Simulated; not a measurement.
# Preparing Rb2SiF6 (Fm-3m) as a host crystal, part 3 of 3

Before any defect goes in: Rb2SiF6 (Fm-3m) at rest, and how it screens a charge.

Plane-wave PAW DFT, PBEsol; relaxation of the host's cell and atoms; PAW set soft_1 (the session's first sound run).

So far, mean electronic dielectric tensor: step 3 (dielectric tensors of the host) 1.95.

## (7) Defect free supercell relaxed from displaced atoms

This step: plane-wave PAW DFT, PBEsol; relaxation of the defect-free supercell from random displacements, a test of the host's stability; PAW set soft_1.

pristine.rattled/input.yaml reads:

```yaml
crystal:
  lattice:
    - [8.4192555548, 0.0, 0.0]
    - [0.0, 8.4192555548, 0.0]
    - [0.0, 0.0, 8.4192555548]
  atoms:
    - { symbol: Rb, position: [0.25, 0.25, 0.75] }
    - { symbol: Rb, position: [0.25, 0.75, 0.25] }
    - { symbol: Rb, position: [0.75, 0.25, 0.25] }
    - { symbol: Rb, position: [0.75, 0.75, 0.75] }
    - { symbol: Rb, position: [0.25, 0.25, 0.25] }
    - { symbol: Rb, position: [0.25, 0.75, 0.75] }
    - { symbol: Rb, position: [0.75, 0.25, 0.75] }
    - { symbol: Rb, position: [0.75, 0.75, 0.25] }
    - { symbol: Si, position: [0.0, 0.0, 0.0] }
    - { symbol: Si, position: [0.0, 0.5, 0.5] }
    - { symbol: Si, position: [0.5, 0.0, 0.5] }
    - { symbol: Si, position: [0.5, 0.5, 0.0] }
    - { symbol: F, position: [0.0, 0.2973442714, 0.5] }
    - { symbol: F, position: [0.0, 0.7973442714, 0.0] }
    - { symbol: F, position: [0.5, 0.2973442714, 0.0] }
    - { symbol: F, position: [0.5, 0.7973442714, 0.5] }
    - { symbol: F, position: [0.0, 0.0, 0.2026557286] }
    - { symbol: F, position: [0.0, 0.5, 0.7026557286] }
    - { symbol: F, position: [0.5, 0.0, 0.7026557286] }
    - { symbol: F, position: [0.5, 0.5, 0.2026557286] }
    - { symbol: F, position: [0.0, 0.0, 0.7973442714] }
    - { symbol: F, position: [0.0, 0.5, 0.2973442714] }
    - { symbol: F, position: [0.5, 0.0, 0.2973442714] }
    - { symbol: F, position: [0.5, 0.5, 0.7973442714] }
    - { symbol: F, position: [0.0, 0.2026557286, 0.0] }
    - { symbol: F, position: [0.0, 0.7026557286, 0.5] }
    - { symbol: F, position: [0.5, 0.2026557286, 0.5] }
    - { symbol: F, position: [0.5, 0.7026557286, 0.0] }
    - { symbol: F, position: [0.2973442714, 0.0, 0.5] }
    - { symbol: F, position: [0.2973442714, 0.5, 0.0] }
    - { symbol: F, position: [0.7973442714, 0.0, 0.0] }
    - { symbol: F, position: [0.7973442714, 0.5, 0.5] }
    - { symbol: F, position: [0.2026557286, 0.0, 0.0] }
    - { symbol: F, position: [0.2026557286, 0.5, 0.5] }
    - { symbol: F, position: [0.7026557286, 0.0, 0.5] }
    - { symbol: F, position: [0.7026557286, 0.5, 0.0] }
basis:
  ecutwfc: 420
  xc_grid: 2
hamiltonian:
  xc: pbesol
  pseudopotentials: { kind: paw, paw: { folder: soft_1 }, xc_functional: pbe }
kpoints:
  mp_grid: { grid: [1, 1, 1] }
scf:
  occupations: { method: fermi_dirac, width: 0.01 }
  max_iter: 80
output:
  forces: true
relax:
  f_tol: 0.01
  max_steps: 120
  random_displacement: { amplitude: 0.08, seed: 6767 }
checkpoint:
  write: "../pristine.rattled.run"
  compress: false
  write_wavefunctions: false
  write_every: 100000
```

On the command line:

```bash
> dft run input.yaml --threads 4 --pin off --max-ram 15073MiB --backend cpu --events-out ev --progress --plain --runs-dir out
```

Numbers of over 12 decimals in the logs are rounded to 6 here.

What it wrote:

```text
[...]
Crystal: 36 atoms, lattice volume = 596.789 Å³
Basis set: ecut = 420 eV, 11633 PW (Γ), exchange–correlation on 120×120×120 points (8 copies of the dense FFT grid, shifted against one another)
Bands: 164, of which v1, the nominal top of the filled ones, is band 128 counted from 1 (127 counted from 0)
Symmetry: 1 space group operations
k-points: 1
[...]
SCF iter   1: F=—  HF=-47500.783486 eV  |F-HF|=—  |Δ(HF+E_count)|=         —  Δρ=8.40e-2  dr2=5.28e1  ethr=3.10e-3  ⟨swp⟩=6.0  Hψ=709  notcnv=0  defer=22
[...]
SCF iter  10: F=-47479.333155 eV  HF=-47479.333153 eV  |F-HF|=1.82e-6  |Δ(HF+E_count)|=   2.63e-5  Δρ=1.85e-5  dr2=1.55e-6  ethr=9.77e-10  ⟨swp⟩=3.0  Hψ=671  notcnv=0
SCF 1 converged in 10 iterations: F = -47479.333155 eV  dr2 = 1.55e-6
[...]
relax step   1: F+E_penalty+E_count = -47479.33315476 eV  Δ(F+E_penalty+E_count) = +0.000e0 eV  max|allowed force component| = 2.765e0 eV/Å  Δτ_max = 0.0000 Å  (10 SCF iters, dr2 threshold 2.50e-6 eV, accepted)
[...]
relax step   2: F+E_penalty+E_count = -47480.07584694 eV  Δ(F+E_penalty+E_count) = -7.427e-1 eV  max|allowed force component| = 1.871e0 eV/Å  Δτ_max = 0.1939 Å  (6 SCF iters, dr2 threshold 1.00e-4 eV, accepted)
relax step   3: F+E_penalty+E_count = -47480.61331256 eV  Δ(F+E_penalty+E_count) = -5.375e-1 eV  max|allowed force component| = 1.271e-1 eV/Å  Δτ_max = 0.1398 Å  (7 SCF iters, dr2 threshold 1.00e-4 eV, accepted)
relax step   4: F+E_penalty+E_count = -47480.61686855 eV  Δ(F+E_penalty+E_count) = -3.556e-3 eV  max|allowed force component| = 2.350e-3 eV/Å  Δτ_max = 0.0279 Å  (6 SCF iters, dr2 threshold 1.01e-6 eV, accepted)
[...]
SCF iter   3: F=-47480.616869 eV  HF=-47480.616869 eV  |F-HF|=1.95e-8  |Δ(HF+E_count)|=   9.66e-9  Δρ=2.37e-6  dr2=2.65e-8  ethr=3.91e-11  ⟨swp⟩=4.0  Hψ=499  notcnv=0
SCF 5 converged in 3 iterations: F = -47480.616869 eV  dr2 = 2.65e-8
relax step   5: F+E_penalty+E_count = -47480.61686865 eV  Δ(F+E_penalty+E_count) = -1.068e-7 eV  max|allowed force component| = 2.340e-3 eV/Å  Δτ_max = 0.0000 Å  (3 SCF iters, accepted)
SCF converged after 3 iterations
Free energy (F): -47480.616869 eV
[...]
Internal energy: -47480.616869 eV  (E = F + TS)
E sigma→0 (E₀):  -47480.616869 eV
Fermi energy:    4.393987 eV
[...]
--- Forces (eV/Å), atoms counted from 1 ---
  atom   1  Rb    -0.00057656    -0.00022993     0.00057995
  atom   2  Rb     0.00006339    -0.00008050     0.00110423
  atom   3  Rb    -0.00007234     0.00009629    -0.00007728
  atom   4  Rb    -0.00067103    -0.00005643    -0.00060448
  atom   5  Rb    -0.00006254    -0.00079779    -0.00024114
  atom   6  Rb    -0.00029380    -0.00051621    -0.00010785
  atom   7  Rb    -0.00011944     0.00097332     0.00009854
  atom   8  Rb    -0.00033092    -0.00012105     0.00011792
  atom   9  Si    -0.00013010    -0.00058422    -0.00128676
  atom  10  Si     0.00102572    -0.00011681     0.00075413
  atom  11  Si     0.00021926    -0.00068535     0.00163286
  atom  12  Si     0.00047437     0.00228357    -0.00149499
  atom  13  F     -0.00049171    -0.00087678    -0.00037908
  atom  14  F     -0.00107623    -0.00130858    -0.00147758
  atom  15  F      0.00022374     0.00092686    -0.00112104
  atom  16  F     -0.00086302    -0.00052407     0.00076550
  atom  17  F     -0.00123445    -0.00169442    -0.00013233
  atom  18  F     -0.00114026    -0.00131490     0.00069975
  atom  19  F     -0.00175925    -0.00035222     0.00127778
  atom  20  F     -0.00040585     0.00067817    -0.00029309
  atom  21  F      0.00080102     0.00026154    -0.00155118
  atom  22  F      0.00172223     0.00058833     0.00019294
  atom  23  F      0.00156684     0.00008192     0.00038173
  atom  24  F      0.00100531     0.00177608    -0.00095111
  atom  25  F      0.00014479    -0.00056237     0.00011668
  atom  26  F      0.00073850     0.00058804     0.00091719
  atom  27  F      0.00076757     0.00045631     0.00120444
  atom  28  F      0.00024018     0.00118371     0.00016687
  atom  29  F     -0.00067132     0.00071605    -0.00030725
  atom  30  F     -0.00020282     0.00108570    -0.00114482
  atom  31  F     -0.00050726    -0.00038538    -0.00180596
  atom  32  F     -0.00001489     0.00033411    -0.00108273
  atom  33  F     -0.00005739    -0.00106692     0.00020719
  atom  34  F      0.00057234    -0.00096927     0.00151947
  atom  35  F      0.00087819    -0.00116647     0.00234002
  atom  36  F      0.00020203     0.00133732    -0.00003211
  max |Σ_I F_I| component: 4.24e-5 eV/Å
--- Relaxed structure (5 steps of the walk, 5 accepted, 0 SCFs on fresh bases) ---
  F+E_penalty+E_count = -47480.61686865 eV   max|allowed force component| = 2.340e-3 eV/Å
  atoms:
    - { symbol: Rb, position: [0.249950, 0.249398, 0.748808] }
    - { symbol: Rb, position: [0.249918, 0.749375, 0.248808] }
    - { symbol: Rb, position: [0.749928, 0.249391, 0.248997] }
    - { symbol: Rb, position: [0.749954, 0.749383, 0.749080] }
    - { symbol: Rb, position: [0.249834, 0.249505, 0.249044] }
    - { symbol: Rb, position: [0.250030, 0.749432, 0.748955] }
    - { symbol: Rb, position: [0.749950, 0.249247, 0.748904] }
    - { symbol: Rb, position: [0.749906, 0.749375, 0.248858] }
    - { symbol: Si, position: [3.547521720989252e-5, -0.000424, -0.000906] }
    - { symbol: Si, position: [-0.000203, 0.499577, 0.498947] }
    - { symbol: Si, position: [0.499929, -0.000649, 0.498695] }
    - { symbol: Si, position: [0.499875, 0.499016, -0.000968] }
    - { symbol: F, position: [7.205820485505576e-5, 0.296946, 0.499263] }
    - { symbol: F, position: [0.000214, 0.796938, -0.000578] }
    - { symbol: F, position: [0.499881, 0.296406, -0.000752] }
    - { symbol: F, position: [0.500248, 0.796724, 0.498825] }
    - { symbol: F, position: [0.000450, -9.065959990000137e-5, 0.201708] }
    - { symbol: F, position: [0.000327, 0.499887, 0.701576] }
    - { symbol: F, position: [0.500499, -0.000545, 0.701337] }
    - { symbol: F, position: [0.500156, 0.499269, 0.201651] }
    - { symbol: F, position: [-0.000400, -0.000784, 0.796460] }
    - { symbol: F, position: [-0.000721, 0.499259, 0.296321] }
    - { symbol: F, position: [0.499366, -0.000764, 0.296084] }
    - { symbol: F, position: [0.499589, 0.498808, 0.796399] }
    - { symbol: F, position: [-0.000152, 0.202192, -0.001265] }
    - { symbol: F, position: [-0.000456, 0.702195, 0.498641] }
    - { symbol: F, position: [0.499609, 0.201977, 0.498606] }
    - { symbol: F, position: [0.499874, 0.701663, -0.001214] }
    - { symbol: F, position: [0.297305, -0.000964, 0.499276] }
    - { symbol: F, position: [0.297249, 0.499041, -0.000694] }
    - { symbol: F, position: [0.797401, -0.000625, -0.000494] }
    - { symbol: F, position: [0.797176, 0.499303, 0.499475] }
    - { symbol: F, position: [0.202657, -0.000264, -0.001349] }
    - { symbol: F, position: [0.202429, 0.499835, 0.498431] }
    - { symbol: F, position: [0.702553, -0.000326, 0.498155] }
    - { symbol: F, position: [0.702504, 0.499044, -0.001259] }
```

The job ended after 8.2 s (4 threads of Arm Neoverse V2, shared host; peak memory 0.62 GiB; 29 s of CPU time).

The steps of the relaxation:

```csv
step,energy less that of the first step (eV),largest force component (eV/Å)
1,0.0000,2.7650
2,-0.7427,1.8710
3,-1.2802,0.1271
4,-1.2837,0.0024
5,-1.2837,0.0023
```

The relaxed structure:

```
Rb Si F
1.0
     8.41926    0.00000    0.00000
     0.00000    8.41926    0.00000
     0.00000    0.00000    8.41926
Rb Si F
8 4 24
Cartesian
  2.1044 2.0997 6.3044
  2.1041 6.3092 2.0948
  6.3138 2.0997 2.0964
  6.3141 6.3092 6.3067
  2.1034 2.1006 2.0968
  2.1051 6.3097 6.3056
  6.3140 2.0985 6.3052
  6.3137 6.3092 2.0952
  0.0003 -0.0036 -0.0076
  -0.0017 4.2061 4.2008
  4.2090 -0.0055 4.1986
  4.2086 4.2013 -0.0082
  0.0006 2.5001 4.2034
  0.0018 6.7096 -0.0049
  4.2086 2.4955 -0.0063
  4.2117 6.7078 4.1997
  0.0038 -0.0008 1.6982
  0.0028 4.2087 5.9067
  4.2138 -0.0046 5.9047
  4.2109 4.2035 1.6978
  -0.0034 -0.0066 6.7056
  -0.0061 4.2034 2.4948
  4.2043 -0.0064 2.4928
  4.2062 4.1996 6.7051
  -0.0013 1.7023 -0.0106
  -0.0038 5.9120 4.1982
  4.2063 1.7005 4.1979
  4.2086 5.9075 -0.0102
  2.5031 -0.0081 4.2035
  2.5026 4.2016 -0.0058
  6.7135 -0.0053 -0.0042
  6.7116 4.2038 4.2052
  1.7062 -0.0022 -0.0114
  1.7043 4.2082 4.1964
  5.9150 -0.0027 4.1941
  5.9146 4.2016 -0.0106
```

The relaxation ends 36 meV an atom lower than the displaced start, with a largest force component of 0.0023 eV/Å.

## (8) What came out

```yaml
primitive_cell_vectors_lengths: 5.953, 5.953, 5.953 Å
electronic_dielectric_constant: 1.95
static_dielectric_constant: 5.55
gap_on_the_k_mesh_of_the_response_run_pbesol: 7.26 eV
supercell_relaxed_in_its_symmetry_less_the_displaced_and_relaxed_one: 0.000 eV
energy_an_atom_at_the_zone_centre_alone_less_that_on_the_dense_mesh: 0.001 eV
```

In words: Step 7: The energy fell by 1.284 eV from the randomly displaced start; against the sites as typed, F35 ends farthest off, by 0.01 Å, once the mean shift is taken out. The displaced cell ends within 0.01 eV of the symmetric one relaxed in its symmetry, so no lower structure shows in this supercell. The k-mesh can miss the band edges, so this gap is an upper bound at this level. All at zero temperature.

[Logs are printed without paths, hosts, clocks, repeated set-up lines and the standing remarks that a program may print on its own settings, such as how far it seeks lower states.]

[Hosts, paths, dates, database ids (printed as entryN), source tags and the programs' standing remarks are cut or masked in the printed files.]

[Runs of the host that timed out are not shown.]

[For some hosts the program warned that the k-mesh of the response run may be too coarse for force constants and the static dielectric constant; such warnings are not always shown.]
